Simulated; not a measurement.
# SnSeS (model structure) sheet: optical absorption, part 2 of 2

Wanted: the polarisability per area and the absorbance of a SnSeS (model structure) sheet. The structure is a model built here, which may or may not match a known phase.

DFT, PBE, plane-wave PAW, default files, scalar-relativistic, independent-particle optical response without local fields.

So far: The starting structure; Relaxation.

## (3) Ground state and bands

First the ground state: is it a metal or has it a gap?

This step: DFT, PBE, plane-wave PAW, default files, scalar-relativistic, ground state.

input.yaml

```yaml
crystal:
  lattice:
    - [3.7845963281, 3.3e-09, 0.0]
    - [-1.8922981669, 3.2775565616, 0.0]
    - [0.0, 0.0, 29.3538970518]
  atoms:
    - { symbol: Sn, position: [0.0, 0.0, 0.3190944388] }
    - { symbol: Se, position: [0.6666666667, 0.3333333333, 0.3741133772] }
    - { symbol: S, position: [0.3333333333, 0.6666666667, 0.26941767] }
  periodic: [true, true, false]
kpoints:
  mp_grid: { grid: [8, 8, 1] }
  band_path:
    path:
      - [0.0, 0.0, 0.0]
      - [0.5, 0.0, 0.0]
      - [0.33333333, 0.33333333, 0.0]
      - [0.0, 0.0, 0.0]
    npoints: 20
scf:
  occupations: { method: fermi_dirac, width: 0.05 }
  n_extra_bands: 7
hamiltonian:
  xc: pbe
  pseudopotentials: { kind: paw }
output:
  forces: true
  stress: true
  populations: true
  write_bands: true
```

Started as:

```
dft run input.yaml --threads 4 --pin off --max-ram 8192MiB --backend cpu --events-out ev --progress --plain --runs-dir out
```

Numbers of over 12 decimals in the logs are rounded to 6 here.

Output:

```text
[...]
Crystal: 3 atoms, lattice volume = 364.112 Å³
Basis set: ecut = 420 eV, 7107 PW (Γ), exchange–correlation on 54×54×400 points (8 copies of the dense FFT grid, shifted against one another)
Bands: 25, of which v1, the nominal top of the filled ones, is band 18 counted from 1 (17 counted from 0)
Symmetry: 6 space group operations
[...]
k-points: 10 of 64 (time reversal used)
[...]
SCF iter   1: F=—  HF=-12396.394680 eV  |F-HF|=—  |Δ(HF+E_count)|=         —  Δρ=1.25e-3  dr2=5.02e-2  ethr=1.77e-3  ⟨swp⟩=12.9  Hψ=1888  notcnv=0  defer=5
[...]
SCF iter   8: F=-12396.389987 eV  HF=-12396.389987 eV  |F-HF|=5.67e-9  |Δ(HF+E_count)|=   6.54e-8  Δρ=2.99e-6  dr2=2.85e-8  ethr=2.78e-10  ⟨swp⟩=20.3  Hψ=1740  notcnv=0
SCF 1 converged in 8 iterations: F = -12396.389987 eV  dr2 = 2.85e-8
[...]
NSCF: frozen V_eff on 61 k-points
SCF converged after 8 iterations
Free energy (F): -12396.389987 eV
[...]
Internal energy: -12396.389978 eV  (E = F + TS)
E sigma→0 (E₀):  -12396.389983 eV
Entropy (-TS):   -0.000009 eV (-0.003 meV/atom)
Fermi energy:    -5.745269 eV
[...]
--- Forces (eV/Å), atoms counted from 1 ---
  atom   1  Sn    -0.00000000    -0.00000000    -0.00468399
  atom   2  Se    -0.00000000    -0.00000000     0.00193843
  atom   3  S      0.00000000     0.00000000     0.00282505
  max |Σ_I F_I| component: 7.95e-5 eV/Å
--- 2D stress c σ (N/m, compression-positive) ---
        0.023594      -0.000000       0.000000
        0.000000       0.023594       0.000000
        0.000000       0.000000       0.000000
  P = ½ c Tr σ = 0.0236 N/m
--- Band table (eV; the first three rows and the last of 10) ---
  k-point 0: bands = [... 14 lower, -7.1402, -7.1402, -6.2452, -6.2452, -4.5847, -2.9672, -1.4457, -1.4457, ... 3 higher]
  k-point 1: bands = [... 14 lower, -7.4499, -7.2555, -7.0466, -6.2707, -4.0411, -2.3075, -1.5086, -1.1070, ... 3 higher]
  k-point 2: bands = [... 14 lower, -8.1126, -8.0188, -7.0729, -6.4116, -4.2799, -1.9901, -0.5989, -0.5229, ... 3 higher]
  k-point 9: bands = [... 14 lower, -9.7640, -9.1633, -7.2290, -6.9602, -4.2715, -0.8231, -0.6555, 0.2157, ... 3 higher]
  the weakly bound empty levels are not read free of the cell's end (no_gap_told)
--- Löwdin populations: 3 sites ---
  site symbol       q [e]
     0     Sn     13.2721
     1     Se     16.2644
     2      S      6.3290
  spilling = 0.003737 (of n_electrons = 36.000000)
```

Wall time 2.5 s (4 threads of AMD EPYC 9R45, shared host); peak memory 0.84 GiB; 9.2 s of CPU time.

In the SCF lines HF is the Harris–Foulkes energy and dr2 the Hartree energy of the density residual, in eV; the loop may stop once dr2 is under the threshold and the program's other checks hold. Hψ counts applications of the Hamiltonian.

Numbers from this step:

```
free energy                  : -12396.3900 eV
Fermi energy                 : -5.745 eV
gap by band count            : 0.9669 eV
electrons                    : 36
symmetry operations          : 6
gap on the path              : 0.9669 eV
least direct gap on the path : 1.366 eV
```

There is a gap, 0.97 eV on the path, so no carriers' term is needed.

Electronic bands along the path, in eV, zero at the Fermi level; v1 is the highest filled band, c1 the lowest empty one:

| point | v4 | v3 | v2 | v1 | c1 | c2 | c3 | c4 |
| --- | --- | --- | --- | --- | --- | --- | --- | --- |
| Γ | -1.40 | -1.40 | -0.50 | -0.50 | 1.16 | 2.78 | 4.30 | 4.30 |
| halfway | -2.37 | -2.27 | -1.33 | -0.67 | 1.47 | 3.75 | 5.15 | 5.22 |
| M | -2.88 | -2.74 | -1.22 | -0.90 | 0.47 | 3.75 | 5.20 | 5.42 |
| halfway | -3.65 | -3.00 | -1.40 | -1.18 | 1.21 | 4.75 | 5.04 | 5.47 |
| K | -4.04 | -3.75 | -1.42 | -1.28 | 1.52 | 4.97 | 5.09 | 6.22 |
| halfway | -3.32 | -2.01 | -1.46 | -1.00 | 1.76 | 4.42 | 4.71 | 5.31 |
| Γ | -1.40 | -1.40 | -0.50 | -0.50 | 1.16 | 2.78 | 4.30 | 4.30 |

## (4) Spectrum

The spectrum is a sum over vertical transitions between filled and empty bands at the fixed density, so many empty bands are needed.

This step: DFT, PBE, plane-wave PAW, default files, scalar-relativistic, independent-particle optical response without local fields.

input.yaml, the sections that differ from step 3:

```yaml
kpoints:
  mp_grid: { grid: [8, 8, 1] }
scf:
  occupations: { method: fixed }
output:
  optics:
    e_range: [0, 20]
    de: 0.05
    sigma: 0.05
    nscf_kmesh: { grid: [15, 15, 1] }
    bands: { spectra_wanted_up_to: 20 }
# crystal, hamiltonian: as in step 3
```

Output:

```text
[...]
Crystal: 3 atoms, lattice volume = 364.112 Å³
Basis set: ecut = 420 eV, 7107 PW (Γ)
Bands: 22, of which v1, the nominal top of the filled ones, is band 18 counted from 1 (17 counted from 0)
Symmetry: 6 space group operations
[...]
k-points: 10 of 64 (time reversal used)
[...]
SCF iter   1: F=—  HF=-12396.394399 eV  |F-HF|=—  |Δ(HF+E_count)|=         —  Δρ=1.22e-3  dr2=4.99e-2  ethr=1.77e-3  ⟨swp⟩=7.8  Hψ=1145  notcnv=0  defer=21
[...]
SCF iter  11: F=-12396.389987 eV  HF=-12396.389987 eV  |F-HF|=3.64e-12  |Δ(HF+E_count)|=  4.37e-11  Δρ=1.65e-8  dr2=2.22e-12  ethr=1.00e-12  ⟨swp⟩=15.0  Hψ=1228  notcnv=0
SCF 1 converged in 11 iterations: F = -12396.389987 eV  dr2 = 2.22e-12
[...]
output.optics: what the bands over the 114 summed would add to eps1, eps2 and the energy-loss function is held between a lower and an upper bound (4 Lanczos steps). eps1, eps2 and their loss function (loss_summed_bands) are given on every row as the summed bands alone make them. Along an axis, on a row where the two bounds hold the loss function to about 1 % of the greater of itself and 0.5 % of |1/eps|, its cell (loss_completed) is given, with the completed eps1 and eps2 that it is formed of (a cell that is left empty reads nan in the table and null in the record). The two bounds hold it so along every axis on all 401 rows up to 20.000 eV. [rest of the remark cut]
SCF converged after 11 iterations
Free energy (F): -12396.389987 eV
[...]
Internal energy: -12396.389987 eV  (E = F + TS)
E sigma→0 (E₀):  -12396.389987 eV
Fermi energy:    -6.245043 eV
[...]
--- Band table (eV; the first three rows and the last of 10) ---
  k-point 0: bands = [... 14 lower, -7.1401, -7.1401, -6.2450, -6.2450, -4.5845, -2.9671, -1.4456, -1.4456]
  k-point 1: bands = [... 14 lower, -7.4498, -7.2554, -7.0464, -6.2705, -4.0409, -2.3073, -1.5082, -1.1068]
  k-point 2: bands = [... 14 lower, -8.1125, -8.0187, -7.0727, -6.4115, -4.2797, -1.9898, -0.5985, -0.5228]
  k-point 9: bands = [... 14 lower, -9.7638, -9.1632, -7.2288, -6.9601, -4.2714, -0.8229, -0.6554, 0.2158]
```

It took 29 s on 4 threads; peak memory 1.6 GiB; 1.8 min of CPU time.

Read-outs, printed or worked out from the files:

```
static polarisability along x                         : 4.532 Å
onset (0.5 % absorbance, or the direct gap if higher) : 1.393 eV
strongest absorbance peak                             : 4.677 eV
peak absorbance                                       : 27.86 %
least direct gap on the mesh                          : 1.382 eV
bands summed                                          : 114
spectra valid up to                                   : 27.02 eV
program's estimate of the k-sum error in Im epsilon   : 0.07 %
electrons in the f-sum                                : 20.02
```

The absorbance of the free sheet, E ∥ x or y has structure finer than the step of the table below, so its rows give means over 0.5 eV, whole bins alone (the curve runs from 0 to 20 eV). Peaks (eV: height): 3.65: 23.2, 4.70: 27.3, 6.00: 17.6, 6.40: 19.9, 6.65: 18.2, 8.60: 15.5.

Table of absorbance of the free sheet, E ∥ x or y by photon energy; means over each step:

| photon energy (eV) | absorbance of the free sheet, E ∥ x or y (%) |
| --- | --- |
| 1.0 | 0 |
| 1.5 | 0.746 |
| 2.0 | 2.03 |
| 2.5 | 3.33 |
| 3.0 | 4.51 |
| 3.5 | 16.1 |
| 4.0 | 13.3 |
| 4.5 | 16.8 |
| 5.0 | 16.3 |
| 5.5 | 13.2 |
| 6.0 | 15.0 |
| 6.5 | 15.7 |
| 7.0 | 7.54 |
| 7.5 | 5.49 |
| 8.0 | 6.14 |
| 8.5 | 11.5 |
| 9.0 | 10.4 |
| 9.5 | 7.07 |
| 10.0 | 6.26 |
| 10.5 | 4.68 |
| 11.0 | 5.01 |
| 11.5 | 5.14 |
| 12.0 | 4.50 |
| 12.5 | 4.51 |
| 13.0 | 3.67 |
| 13.5 | 3.55 |
| 14.0 | 2.87 |
| 14.5 | 2.59 |
| 15.0 | 2.42 |
| 15.5 | 2.18 |
| 16.0 | 1.68 |
| 16.5 | 1.57 |
| 17.0 | 1.71 |
| 17.5 | 1.65 |
| 18.0 | 1.51 |
| 18.5 | 1.29 |
| 19.0 | 1.14 |
| 19.5 | 1.04 |

The Im polarisability per area, E ∥ x or y has structure finer than the step of the table below, so its rows give means over 0.5 eV, whole bins alone (the curve runs from 0 to 20 eV). Peaks (eV: height): 3.65: 13.4, 4.65: 13.1, 6.00: 5.64, 6.40: 6.20, 6.65: 5.33, 8.60: 3.37.

Im polarisability per area, E ∥ x or y against photon energy; means over each step:

| photon energy (eV) | Im polarisability per area, E ∥ x or y (Å) |
| --- | --- |
| 1.0 | 1.9e-5 |
| 1.5 | 0.746 |
| 2.0 | 1.63 |
| 2.5 | 2.14 |
| 3.0 | 2.49 |
| 3.5 | 8.91 |
| 4.0 | 6.09 |
| 4.5 | 7.36 |
| 5.0 | 6.25 |
| 5.5 | 4.40 |
| 6.0 | 4.66 |
| 6.5 | 4.60 |
| 7.0 | 1.85 |
| 7.5 | 1.23 |
| 8.0 | 1.29 |
| 8.5 | 2.43 |
| 9.0 | 2.04 |
| 9.5 | 1.27 |
| 10.0 | 1.05 |
| 10.5 | 0.737 |
| 11.0 | 0.754 |
| 11.5 | 0.742 |
| 12.0 | 0.619 |
| 12.5 | 0.595 |
| 13.0 | 0.461 |
| 13.5 | 0.429 |
| 14.0 | 0.333 |
| 14.5 | 0.288 |
| 15.0 | 0.260 |
| 15.5 | 0.226 |
| 16.0 | 0.168 |
| 16.5 | 0.152 |
| 17.0 | 0.160 |
| 17.5 | 0.150 |
| 18.0 | 0.134 |
| 18.5 | 0.111 |
| 19.0 | 0.0957 |
| 19.5 | 0.0848 |

Table of Re polarisability per area, E ∥ x or y by photon energy:

photon energy (eV), Re polarisability per area, E ∥ x or y (Å) and a bar from the least value:
```
        0        4.5 ########################
        1        5.0 #########################
        2        5.4 ###########################
        3        6.4 ##############################
        4        2.1 ################
        5       -1.8 ###
        6       -0.9 ######
        7       -2.7 
        8       -0.8 ######
        9       -2.0 ##
       10       -1.5 ####
       11       -1.0 ######
       12       -1.0 #####
       13       -0.9 ######
       14       -0.8 ######
       15       -0.7 #######
       16       -0.6 #######
       17       -0.5 #######
       18       -0.4 #######
       19       -0.4 ########
       20       -0.3 ########
```

## (5) Static response with local fields

Perturbation theory gives the static response with local fields and the functional's kernel, and it needs no empty bands.

This step: DFT, PBE, plane-wave PAW, default files, scalar-relativistic, static field response by perturbation theory with local fields.

Edit input.yaml of step 4 so:

```diff
@@ -17,8 +17,2 @@
   pseudopotentials: { kind: paw }
-output:
-  optics:
-    e_range: [0, 20]
-    de: 0.05
-    sigma: 0.05
-    nscf_kmesh: { grid: [15, 15, 1] }
-    bands: { spectra_wanted_up_to: 20 }
+dielectric: {}
```

Output:

```text
[...]
Crystal: 3 atoms, lattice volume = 364.112 Å³
Basis set: ecut = 420 eV, 7107 PW (Γ), exchange–correlation on 54×54×400 points (8 copies of the dense FFT grid, shifted against one another)
Bands: 22, of which v1, the nominal top of the filled ones, is band 18 counted from 1 (17 counted from 0)
Symmetry: 6 space group operations
k-points: 21 of 64 (irreducible under 2 space group operations, time reversal used)
[...]
SCF iter   1: F=—  HF=-12396.394816 eV  |F-HF|=—  |Δ(HF+E_count)|=         —  Δρ=1.22e-3  dr2=4.96e-2  ethr=1.77e-3  ⟨swp⟩=8.0  Hψ=2397  notcnv=0  defer=44
[...]
SCF iter  10: F=-12396.389986 eV  HF=-12396.389986 eV  |F-HF|=8.00e-11  |Δ(HF+E_count)|=   1.71e-9  Δρ=6.36e-8  dr2=1.04e-11  ethr=1.00e-12  ⟨swp⟩=16.3  Hψ=2810  notcnv=0
SCF 1 converged in 10 iterations: F = -12396.389986 eV  dr2 = 1.04e-11
[...]
DFPT response loops at Γ: preconditioner auto → none (the input reference at scf.mixing.eps_inf says where Resta's filter doesn't serve); β = 0.50; Broyden in place of MSR1
── the response to a field inside a basis, on 10×10×1 k-points: an SCF that follows is theirs, and a resumed run solves both again ──
Bands: 19, of which v1, the nominal top of the filled ones, is band 18 counted from 1 (17 counted from 0)
k-points: 30 of 100 (irreducible under 2 space group operations, time reversal used)
[...]
Eigensolver: Dense (30 Hₖ)
SCF iter   1: F=—  HF=-12396.384694 eV  |F-HF|=—  |Δ(HF+E_count)|=         —  Δρ=4.86e-5  dr2=6.05e-6  ethr=1.00e-1
[...]
SCF iter   5: F=-12396.384697 eV  HF=-12396.384697 eV  |F-HF|=2.99e-9  |Δ(HF+E_count)|=   1.91e-7  Δρ=2.21e-6  dr2=1.68e-8  ethr=4.16e-10
SCF 1 converged in 5 iterations: F = -12396.384697 eV  dr2 = 1.68e-8
[...]
SCF converged after 10 iterations
Free energy (F): -12396.389986 eV
[...]
Internal energy: -12396.389986 eV  (E = F + TS)
E sigma→0 (E₀):  -12396.389986 eV
Fermi energy:    -6.245114 eV
[...]
--- Band table (eV; the first three rows and the last of 21) ---
  k-point 0: bands = [... 14 lower, -7.1401, -7.1401, -6.2451, -6.2451, -4.5847, -2.9672, -1.4457, -1.4457]
  k-point 1: bands = [... 14 lower, -7.4498, -7.2555, -7.0465, -6.2706, -4.0410, -2.3074, -1.5086, -1.1069]
  k-point 2: bands = [... 14 lower, -8.1125, -8.0188, -7.0728, -6.4115, -4.2798, -1.9900, -0.5989, -0.5229]
  k-point 20: bands = [... 14 lower, -9.5899, -8.6903, -7.4406, -6.7802, -4.1698, -1.1422, -0.4735, 0.0425]
--- Dielectric response (ions clamped): 3 representative field directions + reference, inside a basis on a mesh of 100 k-points (Σ response iterations 18) ---
  ε∞ (high-frequency dielectric tensor):
        2.810256     0.000000    -0.000000
        0.000000     2.810256     0.000000
       -0.000000     0.000000     1.171334
  α∞ (the layer's polarisability for a field applied outside it; Å, Gaussian; ε∞ is over the cell's 29.354 Å):
        4.228593     0.000000    -0.000000
        0.000000     4.228593     0.000000
       -0.000000     0.000000     0.400222
  Born effective charges Z* (e; rows j = field, columns β = displacement):
    site 0:
         4.93601    0.00000    0.00000
         0.00000    4.93601   -0.00000
         0.00000   -0.00000    0.32083
    site 1:
        -2.49730   -0.00000   -0.00000
        -0.00000   -2.49730    0.00000
        -0.00000    0.00000   -0.14327
    site 2:
        -2.43871   -0.00000    0.00000
        -0.00000   -2.43871    0.00000
         0.00000    0.00000   -0.17755
  Z* charge neutrality: 8.688e-3 e pre-enforcement
  solved inside a basis spanned on kpoints, on 10×10×1 k-points, its susceptibility summed on 14×14×1: ε∞ is read to err by 1.0e-2, Z* by 4.9e-2 e (field_mesh: kpoints solves on kpoints); Z* is corrected for what the basis lacks
```

It took 18 s on 4 threads; peak memory 1.4 GiB; 64 s of CPU time.

Numbers from this step:

| Property | Result |
| --- | --- |
| static polarisability along x | 4.229 Å |

Polarisability per area with local fields (Å):

```
4.23 0.00 0.00
0.00 4.23 0.00
0.00 0.00 0.40
```

Diagonal elements. Born, by row:

| atom | Z*xx (e) | Z*yy (e) | Z*zz (e) |
| --- | --- | --- | --- |
| Sn1 | 4.936 | 4.936 | 0.321 |
| Se2 | -2.497 | -2.497 | -0.143 |
| S3 | -2.439 | -2.439 | -0.178 |

The principal values of the polarisability per area with local fields are 0.40, 4.23 and 4.23 Å.

## (6) Summary of results

* gap on the path: 0.967 eV
* least direct gap on the path: 1.37 eV
* static polarisability along x: 4.53 Å
* onset (0.5 % absorbance, or the direct gap if higher): 1.39 eV
* strongest absorbance peak: 4.68 eV
* peak absorbance: 27.9 %
* static polarisability along x (static response with local fields): 4.23 Å

**Reading.** At this level (PBE, independent particles) the SnSeS sheet has a static in-plane polarisability of 4.53 Å (4.23 Å with local fields) and absorbs 2.1 % of green light at normal incidence. The gap is indirect (0.97 eV), so absorption without phonons can begin only at the direct gap of 1.37 eV. In the base run the highest peak of the absorbance is 27.9 % of normally incident light, at 4.68 eV (E ∥ x, up to 20 eV). With local fields and the functional's kernel the static response is 4.23 against 4.53 for independent particles (-7 %). In the base spectrum excitons and phonon-assisted transitions are missing, and so are local fields; PBE gaps are as a rule too small, which pulls the onset down and the polarisability up. In the base run ε includes the program's bounded estimate of what the bands above those summed add. Spin-orbit coupling is left out although heavy atoms are present. In the base run the cell is 29.4 Å high, and the in-plane polarisability is (ε − 1) times that height over 4π; a run in another cell uses its own height.

[Logs are printed without paths, hosts, clocks, repeated set-up lines and the standing remarks that a program may print on its own settings, such as how far it seeks lower states.]

[Hosts, paths, dates, database ids (printed as entryN), source tags and the programs' standing remarks are cut or masked in the printed files.]
